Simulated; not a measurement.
# HgSe (F-43m): vibrational entropy S against temperature, fitted and tested on a withheld row

System: HgSe (F-43m), 1 Hg and 1 Se in the cell. Cell as run: a = 4.336, b = 4.336, c = 4.336 Å, angles 60.0, 60.0, 60.0°, 2 atoms. From the study “HgSe (F-43m): phonons and vibrational spectra”.

Method: DFT PBEsol, scalar-relativistic, plane waves, PAW; PAW set soft_1. Settings shared by all rows: cutoff 420 eV, 12×12×12 k-mesh, 4×4×4 q-mesh, Methfessel-Paxton occupations, smearing width 0.2 eV, PAW set soft 1. The program's warnings: phonon interpolation lacks dipole term, phonon interpolation lacks quadrupole term and unresolved pair at count. Spin-orbit coupling is left out, which can matter for the heavy elements here. These are harmonic frequencies at zero temperature: anharmonic shifts, linewidths and thermal expansion are left out.

Harmonic thermodynamic functions per atom, from the density of states. Interpolated from a 4×4×4 q mesh.

The table, with one value held back:

```csv
temperature (K),vibrational entropy S (J/mol-atom/K)
0,0.00
50,13.83
100,25.57
200,40.90
300,50.60
400,57.64
500,63.13
600,67.64
700,?
800,74.78
900,77.71
1000,80.33
```

**Question.** Fit the rows given and predict the vibrational entropy S at temperature = 700 K.

**Law.** At high temperature the harmonic entropy is S = 3R [ln(T/θ₀) + 1] + b/T², with kθ₀ the geometric mean of ħω, so S − 3R ln T is a straight line in 1/T² (3R = 24.943 J/(mol K), T in K). Only rows from 300 K up are used. In symbols, S − 3R ln T = c0 + c1 (10⁴/T²), with vibrational entropy S in J/mol-atom/K.

**Fit.** Least squares on 7 rows: the means are 0.0399084 for 10⁴/T² and -91.8827 for S − 3R ln T; the sums about the means are Sxx = 0.00797109 and Sxy = 0.0239546. So c1 = Sxy/Sxx = 3.0052 and c0 = -91.8827 − c1 × 0.0399084 = -92.0026.

```csv
temperature (K),10⁴/T²,S − 3R ln T,computed,fit,computed − fit
300,0.11111,-91.6717,50.60,50.603,-0.003
400,0.0625,-91.8075,57.64,57.633,0.007
500,0.04,-91.8835,63.13,63.131,-0.001
600,0.027778,-91.9212,67.64,67.642,-0.002
800,0.015625,-91.9569,74.78,74.781,-0.001
900,0.012346,-91.9649,77.71,77.709,0.001
1000,0.01,-91.9729,80.33,80.330,0.000
```

The intercept is 3R (1 − ln θ₀), so θ₀ = exp(1 − c0/3R) = 109 K, or 75.5 cm⁻¹.

**Prediction.** At temperature = 700 K, 10⁴/T² = 0.020408, the fit gives S − 3R ln T = -91.9413, so the law predicts 71.465 J/mol-atom/K. The computed value is 71.47 J/mol-atom/K, within one unit of its last digit of the prediction. The row lies between fitted rows, so this is an interpolation.

Cost of the run (DFPT phonons, PBEsol, HgSe, 2 atoms, k-mesh 12×12×12, cutoff 420 eV, q-mesh 4×4×4): 8.7 min of wall time on 4 threads of Arm Neoverse V1, shared host.

[Logs are printed without paths, hosts, clocks, repeated set-up lines and the standing remarks that a program may print on its own settings, such as how far it seeks lower states.]

[Hosts, paths, dates, database ids (printed as entryN), source tags and the programs' standing remarks are cut or masked in the printed files.]
